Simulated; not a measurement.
# O_N in GaN (P6_3mc), charge 0, part 2 of 2

One charge state (0) of a substitutional impurity in GaN (P6_3mc), run in a cell of 72 host atoms with 1 N taken out and 1 O put in.

Plane-wave PAW DFT, r2SCAN; relaxation and single points of a defect supercell.

So far: The starting structure; Relaxation, r2SCAN.

## (2) Relaxation, r2SCAN (continued)

Level of this step: plane-wave PAW DFT, r2SCAN; relaxation of all atoms of a defect supercell; PAW set soft_1.

The steps of the relaxation:

| step | energy less that of the first step (eV) | largest force component (eV/Å) |
| --- | --- | --- |
| 1 | 0.0000 | 1.6007 |
| 2 | -1.3759 | 0.7686 |
| 3 | -1.8356 | 0.0566 |
| 4 | -1.8365 | 0.0285 |
| 5 | -1.8366 | 0.0131 |

The atoms that moved most (Å, from the sites as typed, ahead of the random displacement, the mean shift of all atoms taken out):

| atom | dx | dy | dz | length |
| --- | --- | --- | --- | --- |
| Ga33 | 0.002 | -0.001 | -0.079 | 0.079 |
| Ga58 | 0.052 | 0.030 | 0.023 | 0.064 |
| Ga26 | 0.000 | -0.060 | 0.023 | 0.064 |
| Ga34 | -0.050 | 0.030 | 0.023 | 0.062 |
| Ga38 | -0.009 | 0.004 | -0.012 | 0.015 |
| Ga30 | -0.003 | -0.005 | -0.012 | 0.013 |
| O35 | 0.006 | -0.004 | -0.009 | 0.012 |
| Ga62 | 0.003 | 0.005 | -0.010 | 0.011 |

The largest force component ends at 0.0131 eV/Å, within the tolerance of 0.02 eV/Å. The energy fell by 1.84 eV, counted from the randomly displaced start.

Neighbours of O35 at the end:

| atom | distance (Å) |
| --- | --- |
| Ga26 | 2.008 |
| Ga58 | 2.010 |
| Ga34 | 2.018 |
| Ga33 | 2.024 |
| N60 | 3.171 |
| N28 | 3.172 |
| N27 | 3.174 |
| N59 | 3.174 |
| N36 | 3.177 |
| N3 | 3.182 |
| N67 | 3.183 |
| N32 | 3.183 |
| N11 | 3.185 |
| N64 | 3.186 |
| N43 | 3.187 |
| N40 | 3.192 |

## (3) Single point on the relaxed structure

The relaxed structure is kept and the sampling changed to a 2×2×2 shifted mesh. This run also reports how far each state near the gap is spread, and the spin density at the nuclei.

The sampling is now a 2×2×2 shifted mesh.

q0_M1.point/input.yaml

```yaml
crystal:
  checkpoint: "../q0_M1.relax.run"
  host: checkpoint
basis:
  ecutwfc: 500
  xc_grid: 2
hamiltonian:
  xc: r2scan
  pseudopotentials: { kind: paw, paw: { folder: soft_1 } }
kpoints:
  mp_grid: { grid: [2, 2, 2], shift: [0.5, 0.5, 0.5] }
magnetization:
  spin_polarized: true
  initial_magnetization: 1
  spin_locking: { lock_magnetization: hard }
scf:
  occupations: { method: fermi_dirac, width: 0.01 }
  max_iter: 100
output:
  forces: true
  eigenvalues: true
  charged_corrections:
    epsilon: [5.83, 5.83, 6.02]
    static_epsilon: [10.1, 10.1, 11.19]
    defect_position: [0.555556, 0.444444, 0.437947]
  eigenstates: { localisation: true }
  populations: true
  efg: {}
checkpoint:
  read: "../q0_M1.relax.run"
  write: "../q0_M1.point.run"
  compress: false
  write_wavefunctions: false
  write_every: 100000
```

The run is started by

```sh
$ dft run input.yaml --threads 8 --pin off --max-ram 15073MiB --backend cpu --events-out ev --progress --plain --runs-dir out
```

Numbers of over 12 decimals in the logs are rounded to 6 here.

The log of the run:

```text
[...]
crystal.checkpoint: the structure is that of <dir>, a `relax` run, at its step 5: its result, under r2scan at a charge of 0 e; 72 atoms read, 0 with a starting moment; crystal.structure_sha256 for this input is
[...]
Crystal: 72 atoms, lattice volume = 818.845 Å³
Basis set: ecut = 500 eV, 20899 PW (Γ), exchange–correlation on 144×144×160 points (8 copies of the dense FFT grid, shifted against one another)
Bands: 397, of which v1, the nominal top of the filled ones, is band 325 counted from 1 (324 counted from 0)
Symmetry: 1 space group operations
[...]
k-points: 4 of 8 (time reversal used)
[...]
Stability of the state it starts from, as read at its close in the collinear treatment: not read, because the mixer in use, unlike msr1, does not test its closes by its own steps (another_mixer); its run was given moments
Starting moments: Σ|m| = 1 μB on 72 of 72 sites; this step starts from the density that it was given
[...]
SCF iter  10: F=-150531.613155 eV  HF=-150531.613155 eV  |F-HF|=4.22e-9  |Δ(HF+E_count)|=   1.10e-8  Δρ=1.58e-6 (↑1.56e-6 ↓1.58e-6)  dr2=5.86e-8  dr2_τ=2.09e-10  dr2_m=6.15e-10  M=1.000 μB ∫|m|=1.098 μB  ethr=1.54e-11  ⟨swp⟩=3.0  Hψ=7471  notcnv=0
SCF 1 converged in 10 iterations: F = -150531.613155 eV  dr2 = 5.86e-8
[...]
this state was not tested for a lower state beside it, because the mixer in use, unlike msr1, does not test its closes by its own steps (another_mixer; see scf.mixing.algorithm and scf.lower_state_search)
SCF converged after 10 iterations
Magnetization: 1.0000 μB (325.0000 up, 324.0000 down)
Absolute magnetization: 1.0572 μB (∫|ρ↑−ρ↓|, with the PAW one-centre terms)
[...]
Per-site moments (μB) at R_I (Å): [(0.000811618, 0.800736), (0.000844507, 0.801699), (0.020636, 0.795162), [... 69 left out ...]
Free energy (F): -150531.613155 eV
[...]
Internal energy: -150531.613155 eV  (E = F + TS)
E sigma→0 (E₀):  -150531.613155 eV
Fermi energy:    12.798340 (↑ 13.314003, ↓ 10.952873) eV
[...]
--- Forces (eV/Å), atoms counted from 1 ---
  atom   1  Ga    -0.02224652    -0.01812431     0.00312224
  atom   2  Ga    -0.00141041    -0.03138448     0.01756162
  atom   3  N      0.03046589     0.06582286    -0.01820660
  [... 7 atoms left out ...]
  atom  11  N      0.04128980     0.00117311    -0.01914667
  [... 14 atoms left out ...]
  atom  26  Ga    -0.00194153    -0.08729635     0.01658943
  [... 6 atoms left out ...]
  atom  33  Ga    -0.00482281     0.00604883    -0.07783850
  atom  34  Ga    -0.05244672     0.03403146     0.02290299
  atom  35  O     -0.03338752     0.02700959    -0.00082117
  atom  36  N      0.02386064    -0.02505680     0.04988778
  [... 3 atoms left out ...]
  atom  40  N      0.03531145    -0.01381588    -0.06575402
  [... 2 atoms left out ...]
  atom  43  N      0.02247691    -0.05076725     0.01133693
  [... 14 atoms left out ...]
  atom  58  Ga     0.07194076     0.04630031     0.02094100
  [... 14 atoms left out ...]
  max |Σ_I F_I| component: 9.70e-3 eV/Å
--- PAW observables at the nuclei: V_zz in 10²¹ V/m², potentials from the cell's mean, atoms counted from 1 ---
  [... 4 lines on atoms farther from the defect left out ...]
  atom   3  N  V_zz =    +0.364619   η = 0.4972   by run symmetry: allowed
            electrostatic potential = -517.889442 V   contact ρ = 1412.653552 e/Å³   contact ρ_s (e/Å³): all electrons +0.574325, valence +0.573904
  [... 14 lines on atoms farther from the defect left out ...]
  atom  11  N  V_zz =    +0.432080   η = 0.5075   by run symmetry: allowed
[...]
atom  26  Ga V_zz =   +10.381464   η = 0.0551   by run symmetry: allowed
[...]
atom  33  Ga V_zz =   +11.413753   η = 0.0140   by run symmetry: allowed
[...]
atom  34  Ga V_zz =   +10.544499   η = 0.0722   by run symmetry: allowed
[...]
atom  35  O  V_zz =    +0.080169   η = 0.4621   by run symmetry: allowed
[...]
atom  36  N  V_zz =    +0.501499   η = 0.4760   by run symmetry: allowed
[...]
atom  40  N  V_zz =    +0.578441   η = 0.4302   by run symmetry: allowed
[...]
atom  43  N  V_zz =    +0.434765   η = 0.4993   by run symmetry: allowed
[...]
atom  58  Ga V_zz =   +10.384963   η = 0.0583   by run symmetry: allowed
[...]
--- Band table (eV; the first three rows and the last of 8) ---
[...]
[... further k-points left out ...]
--- Löwdin populations: 72 sites ---
  site symbol       q [e]    m [muB]
     0     Ga     12.1540     0.0059
     1     Ga     12.1553     0.0070
     2      N      5.8197     0.0232
  [... 7 atoms left out ...]
    10      N      5.8196     0.0226
  [... 14 atoms left out ...]
    25     Ga     12.1276     0.0399
  [... 6 atoms left out ...]
    32     Ga     12.1263     0.0390
    33     Ga     12.1302     0.0441
    34      O      6.6796     0.0344
    35      N      5.8200     0.0198
  [... 3 atoms left out ...]
    39      N      5.8197     0.0216
  [... 2 atoms left out ...]
    42      N      5.8195     0.0227
  [... 14 atoms left out ...]
    57     Ga     12.1281     0.0402
  [... 14 atoms left out ...]
  spilling = 0.001732 (of n_electrons = 649.000000)
```

It took 4 min on 8 threads of Arm Neoverse V1, shared host; peak memory 9.8 GiB; 31 min of CPU time.

Reading the cycles: dr2 is the Hartree energy of the density residual (eV), the measure of convergence; HF is the Harris–Foulkes estimate of the energy, which meets the free energy F at convergence.

Under r2SCAN at a 2×2×2 shifted mesh the largest force component on this structure is 0.09 eV/Å.

States next to the filling edge at the first k-point, on the run's own zero (eigenstates.tsv). The participation number counts the atoms that a state is spread over, of 72; bands count from 0.

| spin | band | energy (eV) | occupation | participation | largest share on | share |
| --- | --- | --- | --- | --- | --- | --- |
| down | 318 | 8.790 | 1.00 | 39.1 | N39 | 0.05 |
| down | 319 | 8.850 | 1.00 | 41.2 | N31 | 0.05 |
| down | 320 | 8.864 | 1.00 | 46.0 | N15 | 0.04 |
| down | 321 | 8.911 | 1.00 | 40.5 | N44 | 0.04 |
| down | 322 | 9.116 | 1.00 | 45.0 | N51 | 0.03 |
| down | 323 | 9.166 | 1.00 | 44.0 | N23 | 0.04 |
| down | 324 | 13.143 | 0.00 | 52.0 | O35 | 0.06 |
| down | 325 | 13.806 | 0.00 | 44.3 | O35 | 0.07 |
| down | 326 | 14.099 | 0.00 | 60.4 | N59 | 0.03 |
| down | 327 | 14.219 | 0.00 | 54.1 | N39 | 0.04 |
| down | 328 | 14.418 | 0.00 | 69.0 | Ga49 | 0.02 |
| up | 319 | 8.825 | 1.00 | 41.1 | N31 | 0.05 |
| up | 320 | 8.838 | 1.00 | 46.0 | N15 | 0.04 |
| up | 321 | 8.887 | 1.00 | 40.4 | N44 | 0.04 |
| up | 322 | 9.091 | 1.00 | 44.8 | N51 | 0.03 |
| up | 323 | 9.142 | 1.00 | 43.7 | N23 | 0.04 |
| up | 324 | 13.043 | 1.00 | 45.1 | O35 | 0.07 |
| up | 325 | 13.715 | 0.00 | 46.9 | O35 | 0.07 |
| up | 326 | 14.051 | 0.00 | 60.1 | N59 | 0.03 |
| up | 327 | 14.168 | 0.00 | 53.9 | N39 | 0.04 |
| up | 328 | 14.377 | 0.00 | 68.8 | Ga58 | 0.02 |
| up | 329 | 14.400 | 0.00 | 65.9 | Ga18 | 0.02 |

Valence electrons by atom (Löwdin), nearest atoms first, with the excess over far atoms of the same element, which can also hold differences between inequivalent host sites (the log counts sites from 0):

| atom | distance from the centre (Å) | electrons | excess |
| --- | --- | --- | --- |
| O35 | 0.02 | 6.680 | - |
| Ga34 | 2.00 | 12.130 | -0.026 |
| Ga26 | 2.01 | 12.128 | -0.028 |
| Ga58 | 2.02 | 12.128 | -0.028 |
| Ga33 | 2.03 | 12.126 | -0.030 |
| N11 | 3.17 | 5.820 | -0.001 |
| N36 | 3.17 | 5.820 | 0.000 |
| N3 | 3.18 | 5.820 | -0.001 |

The atoms' spheres hold 0.58 of the 1 μB, none over 0.03 μB.

Isotropic hyperfine couplings from the contact spin densities (Fermi contact term with core polarisation, no dipolar part), the largest:

| atom | isotope | distance from the centre (Å) | contact spin density (e/Å³) | A (MHz) |
| --- | --- | --- | --- | --- |
| Ga34 | 69Ga | 2.00 | 2.56 | 408.4 |
| Ga58 | 69Ga | 2.02 | 2.26 | 360.6 |
| Ga26 | 69Ga | 2.01 | 2.24 | 356.8 |
| Ga33 | 69Ga | 2.03 | 2.07 | 330.0 |
| O35 | 17O | 0.02 | 2.68 | -240.4 |
| Ga42 | 69Ga | 4.90 | 0.997 | 158.9 |
| Ga10 | 69Ga | 4.90 | 0.994 | 158.5 |
| Ga18 | 69Ga | 4.90 | 0.762 | 121.4 |
| Ga38 | 69Ga | 4.91 | 0.615 | 98.0 |
| Ga62 | 69Ga | 4.92 | 0.583 | 92.9 |

From the caveats of place-levels on the r2SCAN run of this state at a 2×2×2 shifted mesh, each cut to its opening words:

- charge 0 (1 μB): a band-filling correction moves a carrier to the host's band edge, which changes its energy by -0.743 eV
- charge 0 (1 μB): its alignment with the host at atomic sites is doubtful: the mean over the far sites moves by -0.0515 eV from their farther parts to their nearer, more than [...]
- charge 0 (1 μB): its moments are held at its close (magnetization.spin_locking), by a field of 0.246 eV a Bohr magneton, and its energy and levels are of the state that this [...]
- charge 0 (1 μB): flagged: stability check not made

## (4) What came out

| Item | Value |
| --- | --- |
| charge | 0 |
| total moment | 1.00 μB, locked in the input |
| energy gained in the first finished relaxation of this state as set up | 1.84 eV, from the randomly displaced start |
| largest displacement from the ideal sites | 0.08 Å |
| neighbours of O35 | Ga 2.01, Ga 2.01, Ga 2.02, Ga 2.02, N 3.17, N 3.17, N 3.17, N 3.17, N 3.18, N 3.18, N 3.18, N 3.18, N 3.19, N 3.19 Å |
| move of O35 off its site | 0.01 Å |
| states at the filling edge | highest filled above lowest empty |

What this shows: At charge 0 the cell relaxes by 1.84 eV from its start (a figure that depends in part on that start) in its first finished relaxation; after the last one (r2SCAN) atoms stand up to 0.08 Å from the ideal sites. place-levels (r2SCAN) holds charge 0 at 1 μB, and puts (+1/0) at 2.40 eV (with band filling) (no change of the lowest state) and (0/−1) at 2.38 eV (with band filling) (no change of the lowest state) above the valence top, with a gap of 2.35 eV. The energy fell by 1.837 eV from the randomly displaced start; against the sites as typed, Ga33 ends farthest off, by 0.08 Å, once the mean shift is taken out. Under r2SCAN at a 2×2×2 shifted mesh, the highest filled level lies above the lowest empty one, over k-points or spin channels, under a smearing of 0.01 eV. Under r2SCAN at a 2×2×2 shifted mesh, the place-levels run that reads this state adds a band-filling term of -0.74 eV, which it does where it finds carriers beyond a band edge of the host. Under r2SCAN the spin or a carrier reads as spread out; as far as it is, those hyperfine couplings shrink as the cell grows and aren't those of a centre alone. What this leaves open: r2SCAN makes the gap too small and tends to spread out bound carriers.

[Logs are printed without paths, hosts, clocks, repeated set-up lines and the standing remarks that a program may print on its own settings, such as how far it seeks lower states.]

[Hosts, paths, dates, database ids (printed as entryN), source tags and the programs' standing remarks are cut or masked in the printed files.]

[A defect's name tells the site on which it was built; relaxed atoms can leave that site.]

[For some hosts the program warned that the k-mesh of the response run may be too coarse for force constants and the static dielectric constant; such warnings are not shown here.]
